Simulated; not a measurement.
# Magnetic state of CrCuO2 from several starts, part 2 of 3

A self-consistent run ends on one state, which hangs on the start. Several orders of CrCuO2 are therefore started and their energies compared.

Plane-wave spin-polarised DFT; first run at PBEsol with U = 3.5 eV on Cr d and U = 6 eV on Cu d; each input names its own settings.

So far, largest site moment (μB): step 2 (order 1, typed as ferro ++) 2.48; step 3 (run 2 (antiferro q=(0,0,1/2) +−+−)) 2.45.

**4. Start 3: antiferro q=(0,1/2,1/2) +−+−**

Level of this step: PBEsol with U = 3.5 eV on Cr d and U = 6 eV on Cu d; plane-wave spin-polarised DFT, collinear, default PAW files, self-consistent single point.

The density is converged from the given moments; the state reached depends on that start.

To compare like with like, the orbital state of the lowest run so far is carried over.

The cell is doubled to 8 atoms to hold this order.

This run holds the same structure in another cell (b 5.953 → 11.906 Å, c 11.906 → 11.529 Å, α 28.9 → 14.5°, β 28.9 → 25.3°).

input.yaml

```yaml
crystal:
  lattice:
    - [1.4867, 0.8583466452, 5.7]
    - [-2.9734, 1.7166932904, 11.4]
    - [-1.4867, -0.8583466452, 11.4]
  atoms:
    - { symbol: Cr, position: [0.5, 0.0, 0.5], spin: 3.0 }
    - { symbol: Cr, position: [0.5, 0.5, 0.5], spin: -3.0 }
    - { symbol: Cu, position: [0.0, 0.0, 0.0], spin: 1.0 }
    - { symbol: Cu, position: [0.0, 0.5, 0.0], spin: -1.0 }
    - { symbol: O, position: [0.10792, 0.0, 0.10792] }
    - { symbol: O, position: [0.10792, 0.5, 0.10792] }
    - { symbol: O, position: [0.89208, 0.0, 0.89208] }
    - { symbol: O, position: [0.89208, 0.5, 0.89208] }
magnetization:
  spin_polarized: true
kpoints:
  mp_grid: { grid: [10, 5, 10] }
hamiltonian:
  xc: pbesol
  hubbard:
    occupation_matrices:
      a0_more:
        matrix:
          - [0.9883, 0.0, 0.0, 0.0, 0.0]
          - [0.0, 0.5821, 0.0, 0.0, -0.3105]
          - [0.0, 0.0, 0.5821, -0.3105, 0.0]
          - [0.0, 0.0, -0.3105, 0.7482, 0.0]
          - [0.0, -0.3105, 0.0, 0.0, 0.7482]
      a0_less:
        matrix:
          - [0.0691, 0.0, 0.0, 0.0, 0.0]
          - [0.0, 0.1712, 0.0, 0.0, 0.0726]
          - [0.0, 0.0, 0.1712, 0.0726, 0.0]
          - [0.0, 0.0, 0.0726, 0.1438, 0.0]
          - [0.0, 0.0726, 0.0, 0.0, 0.1438]
      a1_more:
        matrix:
          - [0.8998, 0.0, 0.0, 0.0, 0.0]
          - [0.0, 0.996, 0.0, 0.0, 0.0]
          - [0.0, 0.0, 0.996, 0.0, 0.0]
          - [0.0, 0.0, 0.0, 0.9962, 0.0]
          - [0.0, 0.0, 0.0, 0.0, 0.9962]
      a1_less:
        matrix:
          - [0.8993, 0.0, 0.0, 0.0, 0.0]
          - [0.0, 0.9938, 0.0, 0.0, 0.0004]
          - [0.0, 0.0, 0.9938, 0.0004, 0.0]
          - [0.0, 0.0, 0.0004, 0.9961, 0.0]
          - [0.0, 0.0004, 0.0, 0.0, 0.9961]
    sites:
      - { site: 0, l: d, u_eff: 3.5, starting_ns: [{ spin: up, occupation_matrix: a0_more }, { spin: down, occupation_matrix: a0_less }] }
      - { site: 1, l: d, u_eff: 3.5, starting_ns: [{ spin: up, occupation_matrix: a0_less }, { spin: down, occupation_matrix: a0_more }] }
      - { site: 2, l: d, u_eff: 6.0, starting_ns: [{ spin: up, occupation_matrix: a1_more }, { spin: down, occupation_matrix: a1_less }] }
      - { site: 3, l: d, u_eff: 6.0, starting_ns: [{ spin: up, occupation_matrix: a1_less }, { spin: down, occupation_matrix: a1_more }] }
scf:
  occupations: { method: fermi_dirac, width: 0.1 }
  lower_state_search: "off"
checkpoint:
  write: ground.run
  compress: false
  write_wavefunctions: false
  write_every: 100000
```

Run with:

```bash
$ dft run input.yaml --threads 4 --pin off --max-ram 8192MiB --backend cpu --events-out ev --progress --plain --runs-dir out
```

Numbers of over 12 decimals in the logs are rounded to 6 here.

The program printed:

```text
[...]
Crystal: 8 atoms, lattice volume = 87.286 Å³
Basis set: ecut = 420 eV, 1667 PW (Γ), FFT grids on a1, a2−a3, −2a1+a3
Bands: 59, of which v1, the nominal top of the filled ones, is band 45 counted from 1 (44 counted from 0)
Symmetry: 4 space group operations
[...]
k-points: 156 of 500
[...]
Starting moments: Σ|m| = 8 μB on 4 of 8 sites
[...]
Free energy (F): -22114.920797 eV
[...]
Internal energy: -22114.920795 eV  (E = F + TS)
E sigma→0 (E₀):  -22114.920796 eV
Entropy (-TS):   -0.000002 eV (-0.000 meV/atom)
Fermi energy:    11.771276 eV
[...]
--- Specified on-site occupations, and those of the state reported ---
  electrons in the specified blocks: 28.2226 specified, 28.2209 found
[...]
Occupation matrices written to <dir>
[key lines of the parts left out:]
SCF converged after 16 iterations
Magnetization: 0.0000 μB (45.0000 up, 45.0000 down)
```

Run time: 11 s. Hardware: 4 threads of Intel Xeon 6975P-C (Granite Rapids), shared host; peak memory 1.4 GiB; 42 s of CPU time.

Site moment by atom:

```tsv
atom	site moment (μB)
Cr1	2.45
Cr2	-2.45
Cu3	0.01
Cu4	-0.01
O5	0.01
O6	-0.01
O7	0.01
O8	-0.01
```

The run ends antiferromagnetic, with moments up to 2.45 μB; some typed moments fell under 0.15 μB, 1.02 meV an atom above the first run in free energy.

**5. Order 4, typed as antiferro q=(0,1/2,1/2) +−−+**

The shells start from the occupation matrices of the lowest run so far, in the hope that the orders share one orbital state.

The cell is doubled to 8 atoms to hold this order.

input.yaml, as its differences from that of step 4:

```diff
@@ -8,4 +8,4 @@
     - { symbol: Cr, position: [0.5, 0.5, 0.5], spin: -3.0 }
-    - { symbol: Cu, position: [0.0, 0.0, 0.0], spin: 1.0 }
-    - { symbol: Cu, position: [0.0, 0.5, 0.0], spin: -1.0 }
+    - { symbol: Cu, position: [0.0, 0.0, 0.0], spin: -1.0 }
+    - { symbol: Cu, position: [0.0, 0.5, 0.0], spin: 1.0 }
     - { symbol: O, position: [0.10792, 0.0, 0.10792] }
@@ -53,4 +53,4 @@
       - { site: 1, l: d, u_eff: 3.5, starting_ns: [{ spin: up, occupation_matrix: a0_less }, { spin: down, occupation_matrix: a0_more }] }
-      - { site: 2, l: d, u_eff: 6.0, starting_ns: [{ spin: up, occupation_matrix: a1_more }, { spin: down, occupation_matrix: a1_less }] }
-      - { site: 3, l: d, u_eff: 6.0, starting_ns: [{ spin: up, occupation_matrix: a1_less }, { spin: down, occupation_matrix: a1_more }] }
+      - { site: 2, l: d, u_eff: 6.0, starting_ns: [{ spin: up, occupation_matrix: a1_less }, { spin: down, occupation_matrix: a1_more }] }
+      - { site: 3, l: d, u_eff: 6.0, starting_ns: [{ spin: up, occupation_matrix: a1_more }, { spin: down, occupation_matrix: a1_less }] }
 scf:
```

The program printed:

```text
[...]
Crystal: 8 atoms, lattice volume = 87.286 Å³
Basis set: ecut = 420 eV, 1667 PW (Γ), FFT grids on a1, a2−a3, −2a1+a3
Bands: 59, of which v1, the nominal top of the filled ones, is band 45 counted from 1 (44 counted from 0)
Symmetry: 4 space group operations
[...]
k-points: 156 of 500
[...]
Starting moments: Σ|m| = 8 μB on 4 of 8 sites
[...]
Free energy (F): -22114.920797 eV
[...]
Internal energy: -22114.920795 eV  (E = F + TS)
E sigma→0 (E₀):  -22114.920796 eV
Entropy (-TS):   -0.000002 eV (-0.000 meV/atom)
Fermi energy:    11.771277 eV
[...]
--- Specified on-site occupations, and those of the state reported ---
  electrons in the specified blocks: 28.2226 specified, 28.2209 found
[...]
Occupation matrices written to <dir>
[key lines of the parts left out:]
SCF converged after 16 iterations
Magnetization: 0.0000 μB (45.0000 up, 45.0000 down)
```

Wall time 11 s (4 threads); peak memory 1.4 GiB; 42 s of CPU time.

The run ends antiferromagnetic, with moments up to 2.45 μB; some typed moments fell under 0.15 μB, 1.02 meV an atom above the first run in free energy.

**6. Start 5: antiferro q=(1/2,1/2,1/2) +−+−**

To compare like with like, the orbital state of the lowest run so far is carried over.

The cell is doubled to 8 atoms to hold this order.

This run holds the same structure in another cell (a 5.953 → 11.906 Å, b 11.906 → 11.529 Å, α 14.5 → 14.8°, β 25.3 → 14.5°, γ 28.9 → 14.5°).

input.yaml

```yaml
crystal:
  lattice:
    - [2.9734, 1.7166932904, 11.4]
    - [0.0, 1.7166932904, 11.4]
    - [1.4867, -0.8583466452, 11.4]
  atoms:
    - { symbol: Cr, position: [0.75, 0.5, 0.5], spin: 3.0 }
    - { symbol: Cr, position: [0.25, 0.5, 0.5], spin: -3.0 }
    - { symbol: Cu, position: [0.0, 0.0, 0.0], spin: 1.0 }
    - { symbol: Cu, position: [0.5, 0.0, 0.0], spin: -1.0 }
    - { symbol: O, position: [0.94604, 0.10792, 0.10792] }
    - { symbol: O, position: [0.44604, 0.10792, 0.10792] }
    - { symbol: O, position: [0.55396, 0.89208, 0.89208] }
    - { symbol: O, position: [0.05396, 0.89208, 0.89208] }
magnetization:
  spin_polarized: true
kpoints:
  mp_grid: { grid: [5, 10, 10] }
hamiltonian:
  xc: pbesol
  hubbard:
    occupation_matrices:
      a0_more:
        matrix:
          - [0.9883, 0.0, 0.0, 0.0, 0.0]
          - [0.0, 0.5821, 0.0, 0.0, -0.3105]
          - [0.0, 0.0, 0.5821, -0.3105, 0.0]
          - [0.0, 0.0, -0.3105, 0.7482, 0.0]
          - [0.0, -0.3105, 0.0, 0.0, 0.7482]
      a0_less:
        matrix:
          - [0.0691, 0.0, 0.0, 0.0, 0.0]
          - [0.0, 0.1712, 0.0, 0.0, 0.0726]
          - [0.0, 0.0, 0.1712, 0.0726, 0.0]
          - [0.0, 0.0, 0.0726, 0.1438, 0.0]
          - [0.0, 0.0726, 0.0, 0.0, 0.1438]
      a1_more:
        matrix:
          - [0.8998, 0.0, 0.0, 0.0, 0.0]
          - [0.0, 0.996, 0.0, 0.0, 0.0]
          - [0.0, 0.0, 0.996, 0.0, 0.0]
          - [0.0, 0.0, 0.0, 0.9962, 0.0]
          - [0.0, 0.0, 0.0, 0.0, 0.9962]
      a1_less:
        matrix:
          - [0.8993, 0.0, 0.0, 0.0, 0.0]
          - [0.0, 0.9938, 0.0, 0.0, 0.0004]
          - [0.0, 0.0, 0.9938, 0.0004, 0.0]
          - [0.0, 0.0, 0.0004, 0.9961, 0.0]
          - [0.0, 0.0004, 0.0, 0.0, 0.9961]
    sites:
      - { site: 0, l: d, u_eff: 3.5, starting_ns: [{ spin: up, occupation_matrix: a0_more }, { spin: down, occupation_matrix: a0_less }] }
      - { site: 1, l: d, u_eff: 3.5, starting_ns: [{ spin: up, occupation_matrix: a0_less }, { spin: down, occupation_matrix: a0_more }] }
      - { site: 2, l: d, u_eff: 6.0, starting_ns: [{ spin: up, occupation_matrix: a1_more }, { spin: down, occupation_matrix: a1_less }] }
      - { site: 3, l: d, u_eff: 6.0, starting_ns: [{ spin: up, occupation_matrix: a1_less }, { spin: down, occupation_matrix: a1_more }] }
scf:
  occupations: { method: fermi_dirac, width: 0.1 }
  lower_state_search: "off"
checkpoint:
  write: ground.run
  compress: false
  write_wavefunctions: false
  write_every: 100000
```

The program printed:

```text
[...]
Crystal: 8 atoms, lattice volume = 87.286 Å³
Basis set: ecut = 420 eV, 1671 PW (Γ), FFT grids on a1−a3, a2−a3, a3
Bands: 59, of which v1, the nominal top of the filled ones, is band 45 counted from 1 (44 counted from 0)
Symmetry: 6 space group operations
[...]
k-points: 58 of 500 (time reversal used)
[...]
Free energy (F): -22114.930530 eV
[...]
Internal energy: -22114.930526 eV  (E = F + TS)
E sigma→0 (E₀):  -22114.930528 eV
Entropy (-TS):   -0.000004 eV (-0.000 meV/atom)
Fermi energy:    11.756552 eV
[...]
--- Specified on-site occupations, and those of the state reported ---
  electrons in the specified blocks: 28.2226 specified, 28.2218 found
[...]
Occupation matrices written to <dir>
[key lines of the parts left out:]
SCF converged after 15 iterations
Magnetization: 0.0000 μB (45.0000 up, 45.0000 down)
```

It took 5.8 s on 4 threads; peak memory 0.8 GiB; 22 s of CPU time.

The run ends antiferromagnetic, with moments up to 2.48 μB; some typed moments fell under 0.15 μB, 0.196 meV an atom below the first run in free energy.

**7. Run 6 (ferri +−)**

The shells start from the occupation matrices of the lowest run so far, in the hope that the orders share one orbital state.

input.yaml

```yaml
crystal:
  lattice:
    - [1.4867, 0.8583466452, 5.7]
    - [-1.4867, 0.8583466452, 5.7]
    - [0.0, -1.7166932904, 5.7]
  atoms:
    - { symbol: Cr, position: [0.5, 0.5, 0.5], spin: 3.0 }
    - { symbol: Cu, position: [0.0, 0.0, 0.0], spin: -1.0 }
    - { symbol: O, position: [0.10792, 0.10792, 0.10792] }
    - { symbol: O, position: [0.89208, 0.89208, 0.89208] }
magnetization:
  spin_polarized: true
kpoints:
  mp_grid: { grid: [10, 10, 10] }
hamiltonian:
  xc: pbesol
  hubbard:
    occupation_matrices:
      a0_more:
        matrix:
          - [0.9882, 0.0, 0.0, 0.0, 0.0]
          - [0.0, 0.5816, 0.0, 0.0, -0.3108]
          - [0.0, 0.0, 0.5816, -0.3108, 0.0]
          - [0.0, 0.0, -0.3108, 0.7482, 0.0]
          - [0.0, -0.3108, 0.0, 0.0, 0.7482]
      a0_less:
        matrix:
          - [0.0694, 0.0, 0.0, 0.0, 0.0]
          - [0.0, 0.1713, 0.0, 0.0, 0.0727]
          - [0.0, 0.0, 0.1713, 0.0727, 0.0]
          - [0.0, 0.0, 0.0727, 0.144, 0.0]
          - [0.0, 0.0727, 0.0, 0.0, 0.144]
      a1_more:
        matrix:
          - [0.8995, 0.0, 0.0, 0.0, 0.0]
          - [0.0, 0.9949, 0.0, 0.0, 0.0002]
          - [0.0, 0.0, 0.9949, 0.0002, 0.0]
          - [0.0, 0.0, 0.0002, 0.9961, 0.0]
          - [0.0, 0.0002, 0.0, 0.0, 0.9961]
      a1_less:
        matrix:
          - [0.8995, 0.0, 0.0, 0.0, 0.0]
          - [0.0, 0.9949, 0.0, 0.0, 0.0002]
          - [0.0, 0.0, 0.9949, 0.0002, 0.0]
          - [0.0, 0.0, 0.0002, 0.9961, 0.0]
          - [0.0, 0.0002, 0.0, 0.0, 0.9961]
    sites:
      - { site: 0, l: d, u_eff: 3.5, starting_ns: [{ spin: up, occupation_matrix: a0_more }, { spin: down, occupation_matrix: a0_less }] }
      - { site: 1, l: d, u_eff: 6.0, starting_ns: [{ spin: up, occupation_matrix: a1_less }, { spin: down, occupation_matrix: a1_more }] }
scf:
  occupations: { method: fermi_dirac, width: 0.1 }
  lower_state_search: "off"
checkpoint:
  write: ground.run
  compress: false
  write_wavefunctions: false
  write_every: 100000
```

The program printed:

```text
[...]
Crystal: 4 atoms, lattice volume = 43.643 Å³
Basis set: ecut = 420 eV, 817 PW (Γ), FFT grids on a1−a3, a2−a3, a3
Bands: 30, of which v1, the nominal top of the filled ones, is band 23 counted from 1 (22 counted from 0)
Symmetry: 12 space group operations
[...]
k-points: 116 of 1000
[...]
Starting moments: Σ|m| = 4 μB on 2 of 4 sites
[...]
Free energy (F): -11057.464482 eV
[...]
Internal energy: -11057.464478 eV  (E = F + TS)
E sigma→0 (E₀):  -11057.464480 eV
Entropy (-TS):   -0.000004 eV (-0.001 meV/atom)
Fermi energy:    11.737110 eV
[...]
--- Specified on-site occupations, and those of the state reported ---
  electrons in the specified blocks: 14.1108 specified, 14.1113 found
[...]
Occupation matrices written to <dir>
[key lines of the parts left out:]
SCF converged after 15 iterations
Magnetization: 3.0000 μB (24.0000 up, 21.0000 down)
```

It took 3.4 s on 4 threads; peak memory 0.62 GiB; 12 s of CPU time.

The run ends ferromagnetic, with moments up to 2.48 μB; some typed moments fell under 0.15 μB.

**8. Start 7: ferro ++**

The same order again, its shells started from the orbital state of the lowest run.

input.yaml, as its differences from that of step 7:

```diff
@@ -7,3 +7,3 @@
     - { symbol: Cr, position: [0.5, 0.5, 0.5], spin: 3.0 }
-    - { symbol: Cu, position: [0.0, 0.0, 0.0], spin: -1.0 }
+    - { symbol: Cu, position: [0.0, 0.0, 0.0], spin: 1.0 }
     - { symbol: O, position: [0.10792, 0.10792, 0.10792] }
@@ -48,3 +48,3 @@
       - { site: 0, l: d, u_eff: 3.5, starting_ns: [{ spin: up, occupation_matrix: a0_more }, { spin: down, occupation_matrix: a0_less }] }
-      - { site: 1, l: d, u_eff: 6.0, starting_ns: [{ spin: up, occupation_matrix: a1_less }, { spin: down, occupation_matrix: a1_more }] }
+      - { site: 1, l: d, u_eff: 6.0, starting_ns: [{ spin: up, occupation_matrix: a1_more }, { spin: down, occupation_matrix: a1_less }] }
 scf:
```

The program printed:

```text
[...]
Crystal: 4 atoms, lattice volume = 43.643 Å³
Basis set: ecut = 420 eV, 817 PW (Γ), FFT grids on a1−a3, a2−a3, a3
Bands: 30, of which v1, the nominal top of the filled ones, is band 23 counted from 1 (22 counted from 0)
Symmetry: 12 space group operations
[...]
k-points: 116 of 1000
[...]
Starting moments: Σ|m| = 4 μB on 2 of 4 sites
[...]
Free energy (F): -11057.464482 eV
[...]
Internal energy: -11057.464478 eV  (E = F + TS)
E sigma→0 (E₀):  -11057.464480 eV
Entropy (-TS):   -0.000004 eV (-0.001 meV/atom)
Fermi energy:    11.737012 eV
[...]
--- Specified on-site occupations, and those of the state reported ---
  electrons in the specified blocks: 14.1108 specified, 14.1113 found
[...]
Occupation matrices written to <dir>
[key lines of the parts left out:]
SCF converged after 15 iterations
Magnetization: 3.0000 μB (24.0000 up, 21.0000 down)
```

The job ended after 3.4 s (4 threads; peak memory 0.62 GiB).

The run ends ferromagnetic, with moments up to 2.48 μB; some typed moments fell under 0.15 μB.

It ends on the same state as the earlier run of this order.

**9. Run 8 (antiferro q=(0,1/2,1/2) +−−+)**

An open shell under U can end in several orbital states, so this order is run again from the occupation matrices of the lowest run so far.

input.yaml, as its differences from that of step 8:

```diff
@@ -3,9 +3,13 @@
     - [1.4867, 0.8583466452, 5.7]
-    - [-1.4867, 0.8583466452, 5.7]
-    - [0.0, -1.7166932904, 5.7]
+    - [-2.9734, 1.7166932904, 11.4]
+    - [-1.4867, -0.8583466452, 11.4]
   atoms:
-    - { symbol: Cr, position: [0.5, 0.5, 0.5], spin: 3.0 }
-    - { symbol: Cu, position: [0.0, 0.0, 0.0], spin: 1.0 }
-    - { symbol: O, position: [0.10792, 0.10792, 0.10792] }
-    - { symbol: O, position: [0.89208, 0.89208, 0.89208] }
+    - { symbol: Cr, position: [0.5, 0.0, 0.5], spin: 3.0 }
+    - { symbol: Cr, position: [0.5, 0.5, 0.5], spin: -3.0 }
+    - { symbol: Cu, position: [0.0, 0.0, 0.0], spin: -1.0 }
+    - { symbol: Cu, position: [0.0, 0.5, 0.0], spin: 1.0 }
+    - { symbol: O, position: [0.10792, 0.0, 0.10792] }
+    - { symbol: O, position: [0.10792, 0.5, 0.10792] }
+    - { symbol: O, position: [0.89208, 0.0, 0.89208] }
+    - { symbol: O, position: [0.89208, 0.5, 0.89208] }
 magnetization:
@@ -13,3 +17,3 @@
 kpoints:
-  mp_grid: { grid: [10, 10, 10] }
+  mp_grid: { grid: [10, 5, 10] }
 hamiltonian:
@@ -48,3 +52,5 @@
       - { site: 0, l: d, u_eff: 3.5, starting_ns: [{ spin: up, occupation_matrix: a0_more }, { spin: down, occupation_matrix: a0_less }] }
-      - { site: 1, l: d, u_eff: 6.0, starting_ns: [{ spin: up, occupation_matrix: a1_more }, { spin: down, occupation_matrix: a1_less }] }
+      - { site: 1, l: d, u_eff: 3.5, starting_ns: [{ spin: up, occupation_matrix: a0_less }, { spin: down, occupation_matrix: a0_more }] }
+      - { site: 2, l: d, u_eff: 6.0, starting_ns: [{ spin: up, occupation_matrix: a1_less }, { spin: down, occupation_matrix: a1_more }] }
+      - { site: 3, l: d, u_eff: 6.0, starting_ns: [{ spin: up, occupation_matrix: a1_more }, { spin: down, occupation_matrix: a1_less }] }
 scf:
```

The program printed:

```text
[...]
Crystal: 8 atoms, lattice volume = 87.286 Å³
Basis set: ecut = 420 eV, 1667 PW (Γ), FFT grids on a1, a2−a3, −2a1+a3
Bands: 59, of which v1, the nominal top of the filled ones, is band 45 counted from 1 (44 counted from 0)
Symmetry: 4 space group operations
[...]
k-points: 156 of 500
[...]
Starting moments: Σ|m| = 8 μB on 4 of 8 sites
[...]
Free energy (F): -22114.920797 eV
[...]
Internal energy: -22114.920795 eV  (E = F + TS)
E sigma→0 (E₀):  -22114.920796 eV
Entropy (-TS):   -0.000002 eV (-0.000 meV/atom)
Fermi energy:    11.771277 eV
[...]
--- Specified on-site occupations, and those of the state reported ---
  electrons in the specified blocks: 28.2216 specified, 28.2209 found
[...]
Occupation matrices written to <dir>
[key lines of the parts left out:]
SCF converged after 16 iterations
Magnetization: 0.0000 μB (45.0000 up, 45.0000 down)
```

It took 11 s on 4 threads; peak memory 1.4 GiB.

The run ends antiferromagnetic, with moments up to 2.45 μB; some typed moments fell under 0.15 μB, 1.02 meV an atom above the first run in free energy.

It ends on the same state as the earlier run of this order.

[end of part 2 of 3]

[Logs and program files are shortened in this print: banners, set-up blocks, solver, clock and traceback lines can be left out without a mark of their own.]

[Logs are printed without paths, hosts, clocks, repeated set-up lines and the standing remarks that a program may print on its own settings, such as how far it seeks lower states.]

[Hosts, paths, dates, database ids (printed as entryN), source tags and the programs' standing remarks are cut or masked in the printed files.]

[Where a cell is said to come from a database of computed structures, the database is the Materials Project.]
